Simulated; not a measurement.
# Charge state +3 of V_N (site 2) in Al3GaN4 (Pm)

Wanted: the geometry of V_N (site 2) at charge +3 in Al3GaN4 (Pm), and the states that it brings. We take a cell of 96 host atoms with 1 N taken out.

Method: plane-wave PAW DFT, PBEsol; relaxation and single points of a defect supercell at fixed charge in a uniform background.

## (1) The structure

The cell holds 95 atoms: 36 Al, 12 Ga and 47 N. Its edges and angles: a = 10.087 Å, b = 9.390 Å, c = 10.836 Å, α = 90.0°, β = 90.0°, γ = 90.0°. It derives from Al3GaN4 (space group Pm). Nearest the centre at fractional (0.313, 0.500, 0.420): Al24 at 1.88 Å, Al65 at 1.90 Å, Ga35 at 1.93 Å, Ga20 at 1.93 Å, N84 at 3.06 Å, N68 at 3.06 Å, N47 at 3.06 Å, N31 at 3.06 Å. The cell carries charge +3.

Screening for the image-charge correction: ε∞ = (4.99, 4.79, 4.80), ε0 = (9.98, 8.63, 8.67), from a response run on this crystal (DFPT, PBEsol) at that run's own cell.

The cell's shortest repeat is 9.4 Å.

## (2) Geometry, PBEsol

Random displacements of about 0.05 Å break the site symmetry at the start, so that the relaxation can reach a distorted minimum if there is one. Forces are taken at one point at (¼, ¼, ¼). The cell holds 3 electrons fewer than the neutral one, with a uniform background that keeps it neutral on the whole.

The input, qp3.relax/input.yaml:

```yaml
crystal:
  lattice:
    - [5.04346018, 0.0, 0.00012639]
    - [0.0, 3.13005226, 0.0]
    - [-0.00322408, 0.0, 5.41800952]
  atoms:
    - { symbol: Al, position: [0.50022857, 0.5, 0.16733093] }
    - { symbol: Al, position: [0.00091951, 0.5, 0.83480524] }
    - { symbol: Al, position: [0.00108727, 0.0, 0.33169215] }
    - { symbol: Ga, position: [0.49941951, 0.0, 0.66620202] }
    - { symbol: "N", position: [0.11117457, 0.0, 0.66632662] }
    - { symbol: "N", position: [0.12245535, 0.5, 0.16715505] }
    - { symbol: "N", position: [0.6251239, 0.5, 0.84019356] }
    - { symbol: "N", position: [0.62319033, 0.0, 0.32629544] }
  supercell: [2, 3, 2]
  defects: [{ vacancy: 22 }]
total_charge: 3
basis:
  ecutwfc: 420
  xc_grid: 2
hamiltonian:
  xc: pbesol
kpoints:
  mp_grid: { grid: [1, 1, 1], shift: [0.25, 0.25, 0.25] }
scf:
  occupations: { method: fixed }
  max_iter: 60
output:
  forces: true
  charged_corrections: { epsilon: [4.99, 4.79, 4.8], static_epsilon: [9.98, 8.63, 8.67] }
relax:
  f_tol: 0.02
  max_steps: 80
  random_displacement: { amplitude: 0.05, seed: 1143 }
checkpoint:
  write: "../qp3.relax.run"
  compress: false
  write_wavefunctions: true
  write_every: 100000
```

Launch:

```
dft run input.yaml --threads 4 --pin off --max-ram 7536MiB --backend cpu --events-out ev --progress --plain --runs-dir out
```

Numbers of over 12 decimals in the logs are rounded to 6 here.

What it wrote:

```text
[... repeated set-up lines and file paths are left out, and long positions are rounded to six places ...]
Engine: dft, aarch64-unknown-linux-gnu
Pseudopotentials: kind: paw
Pseudopotential: Al, paw, valence charge 3, recommended cutoff 420 eV (normal), Al.paw
Pseudopotential: Ga, paw, valence charge 13, recommended cutoff 420 eV (normal), Ga.paw
Pseudopotential: N, paw, valence charge 5, recommended cutoff 420 eV (normal), N.paw
Functional definition: PBEsol
  exchange = pbesol_x
  correlation = pbesol_c
Crystal: 95 atoms, lattice volume = 1026.364 Å³
Basis set: ecut = 420 eV, 20007 PW (Γ), exchange–correlation on 144×128×150 points (8 copies of the dense FFT grid, shifted against one another)
Bands: 343, of which v1, the nominal top of the filled ones, is band 248 counted from 1 (247 counted from 0)
Symmetry: 1 space group operations
k-points: 1
Non-local potential: Al, projectors of the file, l = 0: 2, l = 1: 2, l = 2: 1
Non-local potential: Ga, projectors of the file, l = 0: 2, l = 1: 2, l = 2: 3, l = 3: 1
Non-local potential: N, projectors of the file, l = 0: 2, l = 1: 2, l = 2: 1
PAW form: soft (Blöchl's): semilocal exchange-correlation on the pseudo side does not see the compensation charge
PAW frozen core: Al, regenerated for the run's functional, and the local potential with it (the file was generated under x = pbe(κ = 0.804, μ = 0.219515), c = pbe(β = 0.066725))
PAW frozen core: Ga, regenerated for the run's functional, and the local potential with it (the file was generated under x = pbe(κ = 0.804, μ = 0.219515), c = pbe(β = 0.066725))
PAW frozen core: N, regenerated for the run's functional, and the local potential with it (the file was generated under x = pbe(κ = 0.804, μ = 0.219515), c = pbe(β = 0.066725))
PAW one-centre angular grid: Al, 110 points (default); XC on 64 Gauss nodes
PAW one-centre angular grid: Ga, 590 points (default); XC on 64 Gauss nodes
PAW one-centre angular grid: N, 110 points (default); XC on 64 Gauss nodes
Initial density: superposition of atomic densities (neutral atoms scaled as one to the charged cell's electrons: chi_scale 0, normalization atom), corrected by the library's trained network
Initial wavefunctions: pseudopotential atomic-orbital guess
Functional: x = pbesol(κ = 0.804, μ = 0.123457), c = pbesol(β = 0.046)
SCF iter   1: F=—  HF=-81730.384937 eV  |F-HF|=—  |Δ(HF+E_count)|=         —  Δρ=1.67e-2  dr2=8.90e0  ethr=1.77e-3  ⟨swp⟩=5.0  Hψ=1066  notcnv=0  defer=92
preconditioner: auto → Resta (q_TF=auto, 2.417 Å⁻¹)  ε∞=4.0  [insulator: Δε(μ)=0.502 eV  Ē_g=14.831 eV  n_scr=252 (ndim 8)  ℏωp=25.8 eV  f_vac=0.000  ε∞_Penn≈4.0]
SCF iter   2: F=—  HF=-81728.892344 eV  |F-HF|=—  |Δ(HF+E_count)|=    1.49e0  Δρ=9.41e-3  dr2=2.71e0  ethr=1.77e-3  ⟨swp⟩=4.0  Hψ=586  notcnv=0  defer=93
SCF iter   3: F=—  HF=-81728.611928 eV  |F-HF|=—  |Δ(HF+E_count)|=   2.80e-1  Δρ=7.20e-3  dr2=1.80e0  ethr=5.46e-4  ⟨swp⟩=2.0  Hψ=321  notcnv=0  defer=93
SCF iter   4: F=—  HF=-81728.481520 eV  |F-HF|=—  |Δ(HF+E_count)|=   1.30e-1  Δρ=3.57e-3  dr2=4.55e-1  ethr=3.62e-4  ⟨swp⟩=2.0  Hψ=353  notcnv=0  defer=93
SCF iter   5: F=—  HF=-81728.447647 eV  |F-HF|=—  |Δ(HF+E_count)|=   3.39e-2  Δρ=1.92e-3  dr2=8.60e-2  ethr=9.17e-5  ⟨swp⟩=2.0  Hψ=254  notcnv=0  defer=93
SCF iter   6: F=—  HF=-81728.442513 eV  |F-HF|=—  |Δ(HF+E_count)|=   5.13e-3  Δρ=1.47e-3  dr2=9.64e-2  ethr=1.73e-5  ⟨swp⟩=3.0  Hψ=494  notcnv=0  defer=93
SCF iter   7: F=—  HF=-81728.440632 eV  |F-HF|=—  |Δ(HF+E_count)|=   1.88e-3  Δρ=6.56e-4  dr2=1.22e-2  ethr=1.73e-5  ⟨swp⟩=2.0  Hψ=253  notcnv=0  defer=93
SCF iter   8: F=—  HF=-81728.440686 eV  |F-HF|=—  |Δ(HF+E_count)|=   5.34e-5  Δρ=6.44e-4  dr2=1.69e-2  ethr=2.46e-6  ⟨swp⟩=1.0  Hψ=252  notcnv=0  defer=91
SCF iter   9: F=—  HF=-81728.440271 eV  |F-HF|=—  |Δ(HF+E_count)|=   4.15e-4  Δρ=4.12e-4  dr2=7.48e-3  ethr=2.46e-6  ⟨swp⟩=1.0  Hψ=252  notcnv=0  defer=91
SCF iter  10: F=—  HF=-81728.438865 eV  |F-HF|=—  |Δ(HF+E_count)|=   1.41e-3  Δρ=1.31e-4  dr2=6.40e-4  ethr=1.51e-6  ⟨swp⟩=1.0  Hψ=343  notcnv=0  defer=91
SCF iter  11: F=—  HF=-81728.438844 eV  |F-HF|=—  |Δ(HF+E_count)|=   2.12e-5  Δρ=2.65e-5  dr2=1.55e-5  ethr=1.29e-7  ⟨swp⟩=1.0  Hψ=252  notcnv=0  defer=91
SCF iter  12: F=-81728.438842 eV  HF=-81728.438843 eV  |F-HF|=1.66e-6  |Δ(HF+E_count)|=   9.14e-7  Δρ=1.31e-5  dr2=3.03e-6  ethr=2.02e-9  ⟨swp⟩=3.0  Hψ=736  notcnv=0
SCF 1 converged in 12 iterations: F = -81728.438842 eV  dr2 = 3.03e-6
  greatest PAW one-centre occupation: 0.996 electrons in one spin orbital (limit 2), on the Ga atom at site 34 (counted from 0), in its partial waves of l = 2
relax step   1: F+E_penalty+E_count = -81728.43884172 eV  Δ(F+E_penalty+E_count) = +0.000e0 eV  max|allowed force component| = 1.765e0 eV/Å  Δτ_max = 0.0000 Å  (12 SCF iters, dr2 threshold 1.00e-5 eV, accepted)
[... the SCF cycles and remarks between the steps are left out from here to the last step ...]
relax step   2: F+E_penalty+E_count = -81730.33479660 eV  Δ(F+E_penalty+E_count) = -1.896e0 eV  max|allowed force component| = 1.528e0 eV/Å  Δτ_max = 0.1328 Å  (10 SCF iters, dr2 threshold 1.00e-4 eV, accepted)
relax step   3: F+E_penalty+E_count = -81731.96638473 eV  Δ(F+E_penalty+E_count) = -1.632e0 eV  max|allowed force component| = 9.016e-1 eV/Å  Δτ_max = 0.1950 Å  (7 SCF iters, dr2 threshold 1.00e-4 eV, accepted)
relax step   4: F+E_penalty+E_count = -81732.29527329 eV  Δ(F+E_penalty+E_count) = -3.289e-1 eV  max|allowed force component| = 4.103e-1 eV/Å  Δτ_max = 0.2000 Å  (6 SCF iters, dr2 threshold 1.00e-4 eV, accepted)
relax step   5: F+E_penalty+E_count = -81732.34677987 eV  Δ(F+E_penalty+E_count) = -5.151e-2 eV  max|allowed force component| = 4.352e-1 eV/Å  Δτ_max = 0.1624 Å  (6 SCF iters, dr2 threshold 3.49e-5 eV, accepted)
relax step   6: F+E_penalty+E_count = -81732.37433627 eV  Δ(F+E_penalty+E_count) = -2.756e-2 eV  max|allowed force component| = 8.934e-2 eV/Å  Δτ_max = 0.0530 Å  (5 SCF iters, dr2 threshold 3.92e-5 eV, accepted)
relax step   7: F+E_penalty+E_count = -81732.37612230 eV  Δ(F+E_penalty+E_count) = -1.786e-3 eV  max|allowed force component| = 3.934e-2 eV/Å  Δτ_max = 0.0162 Å  (6 SCF iters, dr2 threshold 4.99e-7 eV, accepted)
SCF iter   1: F=—  HF=-81732.378824 eV  |F-HF|=—  |Δ(HF+E_count)|=         —  Δρ=1.73e-4  dr2=2.07e-4  ethr=5.47e-7  ⟨swp⟩=4.0  Hψ=670  notcnv=0  defer=93
SCF iter   2: F=—  HF=-81732.378769 eV  |F-HF|=—  |Δ(HF+E_count)|=   5.49e-5  Δρ=8.37e-5  dr2=5.12e-5  ethr=4.18e-8  ⟨swp⟩=2.0  Hψ=595  notcnv=0  defer=91
SCF iter   3: F=—  HF=-81732.376359 eV  |F-HF|=—  |Δ(HF+E_count)|=   2.41e-3  Δρ=2.42e-5  dr2=5.53e-6  ethr=1.03e-8  ⟨swp⟩=2.0  Hψ=499  notcnv=0  defer=91
SCF iter   4: F=—  HF=-81732.376358 eV  |F-HF|=—  |Δ(HF+E_count)|=   1.05e-6  Δρ=7.43e-6  dr2=5.69e-7  ethr=1.11e-9  ⟨swp⟩=2.0  Hψ=500  notcnv=0  defer=91
SCF iter   5: F=-81732.376358 eV  HF=-81732.376358 eV  |F-HF|=8.05e-8  |Δ(HF+E_count)|=   6.42e-8  Δρ=2.59e-6  dr2=6.80e-8  ethr=2.02e-11  ⟨swp⟩=4.0  Hψ=903  notcnv=0
SCF 8 converged in 5 iterations: F = -81732.376358 eV  dr2 = 6.80e-8
relax step   8: F+E_penalty+E_count = -81732.37635777 eV  Δ(F+E_penalty+E_count) = -2.355e-4 eV  max|allowed force component| = 6.737e-3 eV/Å  Δτ_max = 0.0027 Å  (5 SCF iters, accepted)
NSCF: frozen V_eff on 1 k-points
the band table was solved once a step of the walk had ended and its energy, with any forces and stress, was formed, with the checks that follow a solve (1628 applications of the Hamiltonian). They found nothing against the state; [...]
SCF converged after 5 iterations
Free energy (F): -81732.376358 eV
Harris-Foulkes:  -81732.376358 eV  (|F-HF|=8.05e-8)
Internal energy: -81732.376358 eV  (E = F + TS)
E sigma→0 (E₀):  -81732.376358 eV
Fermi energy:    7.511204 eV
--- Per-component energies (eV) ---
  E_band       = 190.710601
  E_kinetic    = 8503.699539
  E_local      = -38486.222159  (includes V_loc(G=0)·N_el)
  E_nonlocal   = 7656.037378
  E_hartree    = 16967.506871
  E_xc         = -5069.400162
  E_vxc        = -5362.281388  (∫ρ·V_xc dr)
  E_paw        = -45581.171679  (= ΣΔE_a)
  E_vpaw       = -6055.537678  (= ΣTr[D̂ρ^β])
  E_aug_tail   = 0.003327  (compensation charges beyond the density's cutoff)
  E_ewald      = -25735.194857
  E_core_change = 12.365383  (= ΣΔE_core)
  E_smearing   = -0.000000  (= −TS)
  E_closure    = -0.000000  (closes the sum)
  E_deformation_potential = 51.849377  (in the stress; not in F)
  Σ components = -81732.376358   (vs F -81732.376358, Δ=0.00e0)
--- Forces (eV/Å), atoms counted from 1 ---
  atom   1  Al     0.00059388     0.00123469     0.00162745
  atom   2  Al    -0.00067235     0.00053571    -0.00181962
  [... 17 atoms left out ...]
  atom  20  Ga     0.00213502    -0.00025076     0.00224641
  [... 3 atoms left out ...]
  atom  24  Al     0.00237857    -0.00019083     0.00046932
  [... 4 atoms left out ...]
  atom  29  N      0.00204236     0.00004793     0.00305794
  [... 1 atom left out ...]
  atom  31  N     -0.00016293     0.00101295     0.00066560
  [... 3 atoms left out ...]
  atom  35  Ga     0.00101682     0.00034336     0.00149227
  [... 11 atoms left out ...]
  atom  47  N     -0.00020229    -0.00106434     0.00089794
  [... 17 atoms left out ...]
  atom  65  Al     0.00130343    -0.00033253    -0.00405378
  [... 2 atoms left out ...]
  atom  68  N     -0.00237193     0.00031966    -0.00093958
  [... 8 atoms left out ...]
  atom  77  N      0.00014116     0.00009465    -0.00023450
  [... 6 atoms left out ...]
  atom  84  N     -0.00205001    -0.00022697    -0.00071641
  [... 11 atoms left out ...]
  max |Σ_I F_I| component: 3.62e-5 eV/Å
--- Charged-cell corrections in eV (Makov–Payne, q = +3.000 e, ε = [9.980, 8.630, 8.670]) ---
  F (periodic)     = -81732.376358  (uncorrected; the corrections below are reported, never added to it)
  E_corr1          = +1.995180  (monopole, q²α_M/2ε̄L, of the cell on which ε is isotropic)
  F Makov-Payne    = -81730.381177  (F + E_corr1; no measured alignment; for a localised charge, not one spread in a band: unchecked)
  no potential alignment in this run, which stands beside a crystal: run the host's input off dft write-host-input, and read the two finished runs by dft place-levels (neither reads a slab, a wire or a sheet, whose cell leaves a vacuum)
--- Band table (eV) ---
  k-point 0: bands = ["-7.7426", "-7.4904", "-7.3845", "-7.3563", [... 335 left out ...] "17.3202", "17.3617", "17.3860", "17.4257"]
--- Relaxed structure (8 steps of the walk, 8 accepted, 0 SCFs on fresh bases) ---
  F+E_penalty+E_count = -81732.37635777 eV   max|allowed force component| = 6.737e-3 eV/Å
  atoms:
    - { symbol: Al, position: [0.249832, 0.163400, 0.080105] }
    - { symbol: Al, position: [-0.002316, 0.163627, 0.420255] }
    [... 17 atoms left out ...]
    - { symbol: Ga, position: [0.236168, 0.304137, 0.317155] }
    [... 3 atoms left out ...]
    - { symbol: Al, position: [0.235086, 0.500089, 0.618346] }
    [... 4 atoms left out ...]
    - { symbol: N, position: [0.057063, 0.500148, 0.583170] }
    [... 1 atom left out ...]
    - { symbol: N, position: [0.311751, 0.333094, 0.663016] }
    [... 3 atoms left out ...]
    - { symbol: Ga, position: [0.236174, 0.696132, 0.317112] }
    [... 11 atoms left out ...]
    - { symbol: N, position: [0.311755, 0.667166, 0.662900] }
    [... 17 atoms left out ...]
    - { symbol: Al, position: [0.560533, 0.500183, 0.417183] }
    [... 2 atoms left out ...]
    - { symbol: N, position: [0.555933, 0.332001, 0.332200] }
    [... 8 atoms left out ...]
    - { symbol: N, position: [0.562394, 0.500167, 0.585947] }
    [... 6 atoms left out ...]
    - { symbol: N, position: [0.555923, 0.668368, 0.332213] }
    [... 11 atoms left out ...]
```

Elapsed: 2.4 min, on 4 threads of Arm Neoverse V1, shared host; peak memory 2.2 GiB; 9.2 min of CPU time.

Step by step:

```csv
step,energy less that of the first step (eV),largest force component (eV/Å)
1,0.0000,1.7645
2,-1.8960,1.5279
3,-3.5275,0.9016
4,-3.8564,0.4103
5,-3.9079,0.4352
6,-3.9355,0.0893
7,-3.9373,0.0393
8,-3.9375,0.0067
```

The atoms that moved most (Å, from the sites as typed, ahead of the random displacement, the mean shift of all atoms taken out):

```csv
atom,dx,dy,dz,length
Al65,0.609,0.000,-0.004,0.609
Al24,-0.148,-0.001,0.374,0.403
Ga20,-0.133,-0.276,-0.174,0.352
Ga35,-0.133,0.275,-0.175,0.352
N70,-0.114,0.001,0.001,0.114
Ga67,0.048,-0.070,-0.047,0.097
Ga83,0.048,0.070,-0.047,0.097
Al72,0.040,0.000,0.083,0.092
```

The largest force component ends at 0.0067 eV/Å, within the tolerance of 0.02 eV/Å. The energy fell by 3.94 eV, counted from the randomly displaced start.

Neighbours of the ideal centre at the end:

```csv
atom,distance (Å)
Ga20,2.285
Al24,2.286
Ga35,2.287
Al65,2.501
N31,3.064
N47,3.064
N68,3.070
N84,3.072
N77,3.094
N7,3.107
N38,3.110
N29,3.126
```

[end of part 1 of 2]

[Logs are printed without paths, hosts, clocks, repeated set-up lines and the standing remarks that a program may print on its own settings, such as how far it seeks lower states.]

[Hosts, paths, dates, database ids (printed as entryN), source tags and the programs' standing remarks are cut or masked in the printed files.]

[A defect's name tells the site on which it was built; relaxed atoms can leave that site.]

[For some hosts the program warned that the k-mesh of the response run may be too coarse for force constants and the static dielectric constant; such warnings are not shown here.]
